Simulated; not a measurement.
# The substitutional impurity Bi_Mg in MgO (Fm-3m) at charge +1, part 2 of 2

One charge state (+1) of a substitutional impurity in MgO (Fm-3m), run in a cell of 54 host atoms with 1 Mg taken out and 1 Bi put in.

Plane-wave PAW DFT, r2SCAN; relaxation and single points of a defect supercell at fixed charge in a uniform background.

So far: The starting structure; Relaxation, r2SCAN.

## (3) Single point

Level of this step: plane-wave PAW DFT, r2SCAN; single point of a charged defect supercell on the structure relaxed with r2SCAN; PAW set soft_1.

The relaxed structure is kept and the sampling changed to a 2×2×2 shifted mesh. This run also reports how far each state near the gap is spread.

The sampling is now a 2×2×2 shifted mesh.

The input, qp1.point/input.yaml:

```yaml
crystal:
  checkpoint: "../qp1.relax.run"
  host: checkpoint
total_charge: 1
basis:
  ecutwfc: 500
  xc_grid: 2
hamiltonian:
  xc: r2scan
  pseudopotentials: { kind: paw, paw: { folder: soft_1 } }
kpoints:
  mp_grid: { grid: [2, 2, 2], shift: [0.5, 0.5, 0.5] }
scf:
  occupations: { method: fermi_dirac, width: 0.01 }
  max_iter: 100
output:
  forces: true
  eigenvalues: true
  charged_corrections:
    epsilon: 3.24
    static_epsilon: 10.37
    defect_position: [0.666667, 0.666667, 0.333333]
  eigenstates: { localisation: true }
  populations: true
  band_densities: [{ bands: [v1, v1] }, { bands: [c1, c1] }]
  write_density: true
  write_potential: true
  volumetric_format: npy
checkpoint:
  read: "../qp1.relax.run"
  write: "../qp1.point.run"
  compress: false
  write_wavefunctions: false
  write_every: 100000
```

The run is started by

```bash
dft run input.yaml --threads 4 --pin off --max-ram 7536MiB --backend cpu --events-out ev --progress --plain --runs-dir out
```

Numbers of over 12 decimals in the logs are rounded to 6 here.

What it wrote:

```text
[...]
crystal.checkpoint: the structure is that of <dir>, a `relax` run, at its step 4: its result, under r2scan at a charge of 1 e; 54 atoms read, 0 with a starting moment; crystal.structure_sha256 for this input is
[...]
Crystal: 54 atoms, lattice volume = 502.776 Å³
Basis set: ecut = 500 eV, 12675 PW (Γ), exchange–correlation on 144×144×144 points (8 copies of the dense FFT grid, shifted against one another)
Bands: 272, of which v1, the nominal top of the filled ones, is band 218 counted from 1 (217 counted from 0)
Symmetry: 1 space group operations
[...]
k-points: 4 of 8 (time reversal used)
[...]
SCF iter   6: F=-77945.162707 eV  HF=-77945.162707 eV  |F-HF|=1.34e-8  |Δ(HF+E_count)|=   7.27e-8  Δρ=5.00e-6  dr2=7.45e-8  dr2_τ=1.02e-8  ethr=2.29e-11  ⟨swp⟩=11.0  Hψ=7915  notcnv=0
SCF 1 converged in 6 iterations: F = -77945.162707 eV  dr2 = 7.45e-8
[...]
SCF converged after 6 iterations
Free energy (F): -77945.162707 eV
[...]
Internal energy: -77945.162707 eV  (E = F + TS)
E sigma→0 (E₀):  -77945.162707 eV
Fermi energy:    12.104148 eV
[...]
--- Forces (eV/Å), atoms counted from 1 ---
  atom   1  Mg     0.00230159     0.00233861    -0.00446218
  atom   2  O     -0.00079208    -0.00134544     0.00197384
  [... 6 atoms left out ...]
  atom   9  Mg     0.01379812    -0.01294730    -0.00011098
  [... 3 atoms left out ...]
  atom  13  Mg     0.01387326    -0.00040994    -0.01291410
  [... 14 atoms left out ...]
  atom  28  O      0.00216969     0.00092927    -0.07695530
  [... 3 atoms left out ...]
  atom  32  O      0.00256506    -0.07516779     0.00224811
  [... 1 atom left out ...]
  atom  34  O      0.07775622    -0.00275011    -0.00180228
  [... 9 atoms left out ...]
  atom  44  O     -0.07464312     0.00204441     0.00240140
  [... 1 atom left out ...]
  atom  46  O     -0.00272463     0.07637151    -0.00194862
  [... 2 atoms left out ...]
  atom  49  Mg     0.01227901     0.01139078    -0.00054033
  atom  50  O     -0.00218240    -0.00208403     0.07503998
  atom  51  Bi    -0.00073446    -0.00028431     0.00107001
  [... 3 atoms left out ...]
  max |Σ_I F_I| component: 1.94e-2 eV/Å
--- Charged-cell corrections in eV (Makov–Payne, q = +1.000 e, ε = 3.240 of the electrons, 10.370 with the ions) ---
[...]
E_corr1          = +0.807157  (monopole, q²α_M/2εL)
  F Makov-Payne    = n/a  (the rows are of the electrons' constant alone; dft place-levels tells what screens the charge)
[...]
--- Band table (eV) ---
[...]
[... further k-points left out ...]
--- Löwdin populations: 54 sites ---
  site symbol       q [e]
     0     Mg      8.4277
     1      O      7.4239
  [... 6 atoms left out ...]
     8     Mg      8.4268
  [... 3 atoms left out ...]
    12     Mg      8.4268
  [... 14 atoms left out ...]
    27      O      7.2774
  [... 3 atoms left out ...]
    31      O      7.2774
  [... 1 atom left out ...]
    33      O      7.2774
  [... 9 atoms left out ...]
    43      O      7.2774
  [... 1 atom left out ...]
    45      O      7.2774
  [... 2 atoms left out ...]
    48     Mg      8.4268
    49      O      7.2774
    50     Bi     13.7040
  [... 3 atoms left out ...]
  spilling = 0.008309 (of n_electrons = 436.000000)
--- Band densities, each state counted as filled ---
  window                                       electrons  max residual (eV)  cut levels
  bands: [v1, v1]                               2.000000             2.8e-9           0
  bands: [c1, c1]                               2.000000             9.6e-5           0
```

Elapsed: 70 s, on 4 threads of Arm Neoverse V1, shared host; peak memory 3.4 GiB.

Reading the cycles: dr2 is the Hartree energy of the density residual (eV), the measure of convergence; HF is the Harris–Foulkes estimate of the energy, which meets the free energy F at convergence.

Under r2SCAN at a 2×2×2 shifted mesh the largest force component on this structure is 0.08 eV/Å.

States next to the filling edge at the first k-point, on the run's own zero (eigenstates.tsv). The participation number counts the atoms that a state is spread over, of 54; bands count from 0.

| spin | band | energy (eV) | occupation | participation | largest share on | share |
| --- | --- | --- | --- | --- | --- | --- |
| both | 212 | 7.748 | 2.00 | 28.5 | O24 | 0.05 |
| both | 213 | 7.894 | 2.00 | 26.3 | O4 | 0.06 |
| both | 214 | 7.894 | 2.00 | 26.2 | O24 | 0.06 |
| both | 215 | 8.169 | 2.00 | 28.1 | O26 | 0.05 |
| both | 216 | 8.169 | 2.00 | 28.1 | O26 | 0.05 |
| both | 217 | 9.663 | 2.00 | 8.5 | Bi51 | 0.21 |
| both | 218 | 14.371 | 0.00 | 18.0 | Bi51 | 0.18 |
| both | 219 | 14.717 | 0.00 | 7.9 | Bi51 | 0.30 |
| both | 220 | 14.717 | 0.00 | 7.9 | Bi51 | 0.30 |
| both | 221 | 14.953 | 0.00 | 33.1 | Bi51 | 0.12 |
| both | 222 | 16.597 | 0.00 | 49.3 | O26 | 0.03 |

Under r2SCAN at the first k-point of a 2×2×2 shifted mesh, the highest filled state is spread over 8 of 54 atoms, and the lowest empty one, 4.71 eV above it, is spread over 18 of 54 atoms.

Löwdin populations of the atoms near the centre, and their excess over far atoms of the same element, which can also hold differences between inequivalent host sites (the log counts sites from 0):

| atom | distance from the centre (Å) | electrons | excess |
| --- | --- | --- | --- |
| Bi51 | 0.01 | 13.704 | - |
| O44 | 2.24 | 7.277 | -0.147 |
| O50 | 2.25 | 7.277 | -0.147 |
| O32 | 2.25 | 7.277 | -0.147 |
| O46 | 2.25 | 7.277 | -0.147 |
| O28 | 2.25 | 7.277 | -0.147 |
| O34 | 2.26 | 7.277 | -0.147 |
| Mg13 | 3.04 | 8.427 | -0.005 |

Smooth density of the highest filled band in the ac plane at fractional y = 0.667, through the centre, with atoms of Mg and Bi within 0.45 Å of it.

Ten even steps from '0' (-7.10 × 1e-2 Å⁻³) to '9' (8.75 × 1e-2 Å⁻³), each cell a mean:
```
4444444444444444444444444
4444444444444444444444444
4444444444444444444444444
4444444444444444444444444
4444444444444444444444444
4444444444444444444444444
4444444444444444444444444
4444444444444444444444444
4444444444444444444444444
4444444444444444444444444
4444444444444444444444444
4444444444444455444444444
4444444444444677654444444
4444444444445799986444444
4444444444444797589644444
4444444444444696028854444
4444444444444579427964444
4444444444444458989964444
4444444444444445789864444
4444444444444444455554444
4444444444444444444444444
4444444444444444444444444
4444444444444444444444444
4444444444444444444444444
```
Columns run along a (8.9 Å), rows up along c (8.9 Å). Atoms in or near the plane, at fractional coordinates: Mg at (0.01, 0.99), Mg at (0.01, 0.33), Mg at (0.00, 0.67), Mg at (0.33, 0.00), Mg at (0.32, 0.33), Mg at (0.32, 0.68), Mg at (0.67, 0.99), Bi at (0.67, 0.33), Mg at (0.67, 0.68).

Smooth density of the lowest empty band in the ac plane at fractional y = 0.667, through the centre, with atoms of Mg and Bi within 0.45 Å of it.

Ten steps, logarithmic in the rise over the least value, from '0' (0.000 Å⁻³) to '9' (0.077 Å⁻³), each cell a mean:
```
3300000000000000221122211
0100000000000000110011110
0000000000000000000000001
0000000000000000000000000
0000000000000000000000000
0000000001101100000000000
0000001311111111210000000
1000000221222221120000001
1000001100344443100000000
0000001123455555432110000
0000001224567776654321000
0000001124578888775422100
0000001124578999887543210
0000000124578998888754310
1000000113568988978875421
2200001311467888997887530
1200000120356787998897642
1000000000235678787898653
2100000000123567889998653
2110000000112346789988653
2110000000011235677777654
2110000000001123456666553
1110000000000111234444432
1100000010000000102333320
```
Columns run along a (8.9 Å), rows up along c (8.9 Å). Atoms in or near the plane, at fractional coordinates: Mg at (0.01, 0.99), Mg at (0.01, 0.33), Mg at (0.00, 0.67), Mg at (0.33, 0.00), Mg at (0.32, 0.33), Mg at (0.32, 0.68), Mg at (0.67, 0.99), Bi at (0.67, 0.33), Mg at (0.67, 0.68).

Electrostatic potential energy in the ac plane at fractional y = 0.667, through the centre, with atoms of Mg and Bi within 0.45 Å of it. With pseudopotentials it is smooth inside the atoms' cores, unlike the true potential.

Ten even steps from '_' (-81 eV) to '@' (12 eV), each cell a mean:
```
__..**@@@@@@%%++....++%%@@@@@@**..__--%%@@@@@@%%--
++==**@@@@@@@@%%**++**@@@@@@@@@@**==++%%@@@@@@@@%%
@@%%%%@@@@@@@@@@@@%%@@@@@@@@@@@@@@%%%%@@@@@@@@@@@@
@@@@@@@@@@@@@@@@@@@@@@@@@@@@@@@@@@@@@@@@@@@@@@@@@@
@@@@@@@@@@@@@@@@@@@@@@@@@@@@@@@@@@@@@@@@@@@@@@@@@@
%%@@@@@@@@@@##**##@@@@@@@@@@%%****%%@@@@@@@@@@####
==##@@@@@@%%++..::**@@@@@@@@##--..==%%@@@@@@%%++::
__--%%@@@@@@**..__::##@@@@@@%%--____==%%@@@@@@++__
__::##@@@@@@%%++....**@@@@@@@@##--..--%%@@@@@@%%--
++++##@@@@@@@@%%##**##@@@@@@@@@@%%****%%@@@@@@@@%%
@@%%@@@@@@@@@@@@@@@@@@@@@@@@@@@@@@@@@@@@@@@@@@@@@@
@@@@@@@@@@@@@@@@@@@@@@@@@@@@@@@@@@@@@@@@@@@@@@@@@@
@@@@@@@@@@@@@@@@@@@@@@@@@@@@%%##%%@@@@@@@@@@@@@@@@
%%@@@@@@@@@@####%%@@@@@@@@%%**++++##%%@@@@@@@@%%##
--##@@@@@@%%++::--##@@@@@@%%++==--==**%%@@@@%%**::
__::##@@@@@@**____::%%@@@@%%**==----==##@@@@@@**..
__..**@@@@@@%%==__..**@@@@@@%%++----==++%%@@@@%%==
**++##@@@@@@@@%%**++##@@@@@@@@##++====**%%@@@@@@%%
@@%%@@@@@@@@@@@@@@%%@@@@@@@@@@@@%%##**##%%@@@@@@@@
@@@@@@@@@@@@@@@@@@@@@@@@@@@@@@@@@@@@@@@@@@@@@@@@@@
@@@@@@@@@@@@@@@@@@@@@@@@@@@@@@@@@@@@@@@@@@@@@@@@@@
%%@@@@@@@@@@%%##%%@@@@@@@@@@%%##%%@@@@@@@@@@@@%%##
==##@@@@@@@@**::::**@@@@@@@@##==--**%%@@@@@@%%**--
__--%%@@@@@@##..__..##@@@@@@%%::__..**@@@@@@@@**__
```
Columns run along a (8.9 Å; values clipped at the 3rd and 97th percentile), rows up along c (8.9 Å). Atoms in or near the plane, at fractional coordinates: Mg at (0.01, 0.99), Mg at (0.01, 0.33), Mg at (0.00, 0.67), Mg at (0.33, 0.00), Mg at (0.32, 0.33), Mg at (0.32, 0.68), Mg at (0.67, 0.99), Bi at (0.67, 0.33), Mg at (0.67, 0.68).

From the caveats of place-levels on the r2SCAN run of this state at a 2×2×2 shifted mesh, each cut to its opening words:

- charge +1: it parts from the run at its places by a charge that spreads by about 1.5 Å along one vector (1.3 Å or more is wide), by its potential at epsilon 3.24, taken [...]
- charge +1: its alignment with the host at atomic sites is doubtful: the cell is too small to show whether the defect's potential has decayed: take a larger one

## (4) What came out

| Property | Result |
| --- | --- |
| charge | +1 |
| total moment | none, the run has no spin polarisation |
| energy gained in the first finished relaxation of this state as set up | 2.65 eV, from the randomly displaced start |
| largest displacement from the ideal sites | 0.15 Å |
| neighbours of Bi51 | O 2.25, O 2.25, O 2.25, O 2.25, O 2.25, O 2.25 Å |
| move of Bi51 off its site | 0.00 Å |
| highest filled state at the first k-point | spread over 8 of 54 atoms |
| lowest empty state at the first k-point | 4.71 eV above it, spread over 18 of 54 atoms |

At charge +1 the cell relaxes by 2.65 eV from its start (a figure that depends in part on that start) in its first finished relaxation; after the last one (r2SCAN) atoms stand up to 0.15 Å from the ideal sites; at the first k-point the highest filled state is spread over 8 of 54 atoms and the lowest empty one lies 4.71 eV above it. place-levels (r2SCAN) holds charge +1 at 0 μB, and puts (+1/0) at 5.37 eV above the valence top, with a gap of 5.68 eV. The energy fell by 2.646 eV from the randomly displaced start; against the sites as typed, O44 ends farthest off, by 0.15 Å, once the mean shift is taken out. Against a neutral run at the same places, place-levels reads the difference in charge as wide (1.55 Å where it is widest against the cell, wide from 1.26 Å); the carrier so read can be that of either run. What this leaves open: the images are only 8.9 Å apart; r2SCAN makes the gap too small and tends to spread out bound carriers; spin–orbit coupling, which can matter with heavy atoms, is left out.

[Logs are printed without paths, hosts, clocks, repeated set-up lines and the standing remarks that a program may print on its own settings, such as how far it seeks lower states.]

[Hosts, paths, dates, database ids (printed as entryN), source tags and the programs' standing remarks are cut or masked in the printed files.]

[A defect's name tells the site on which it was built; relaxed atoms can leave that site.]

[For some hosts the program warned that the k-mesh of the response run may be too coarse for force constants and the static dielectric constant; such warnings are not shown here.]
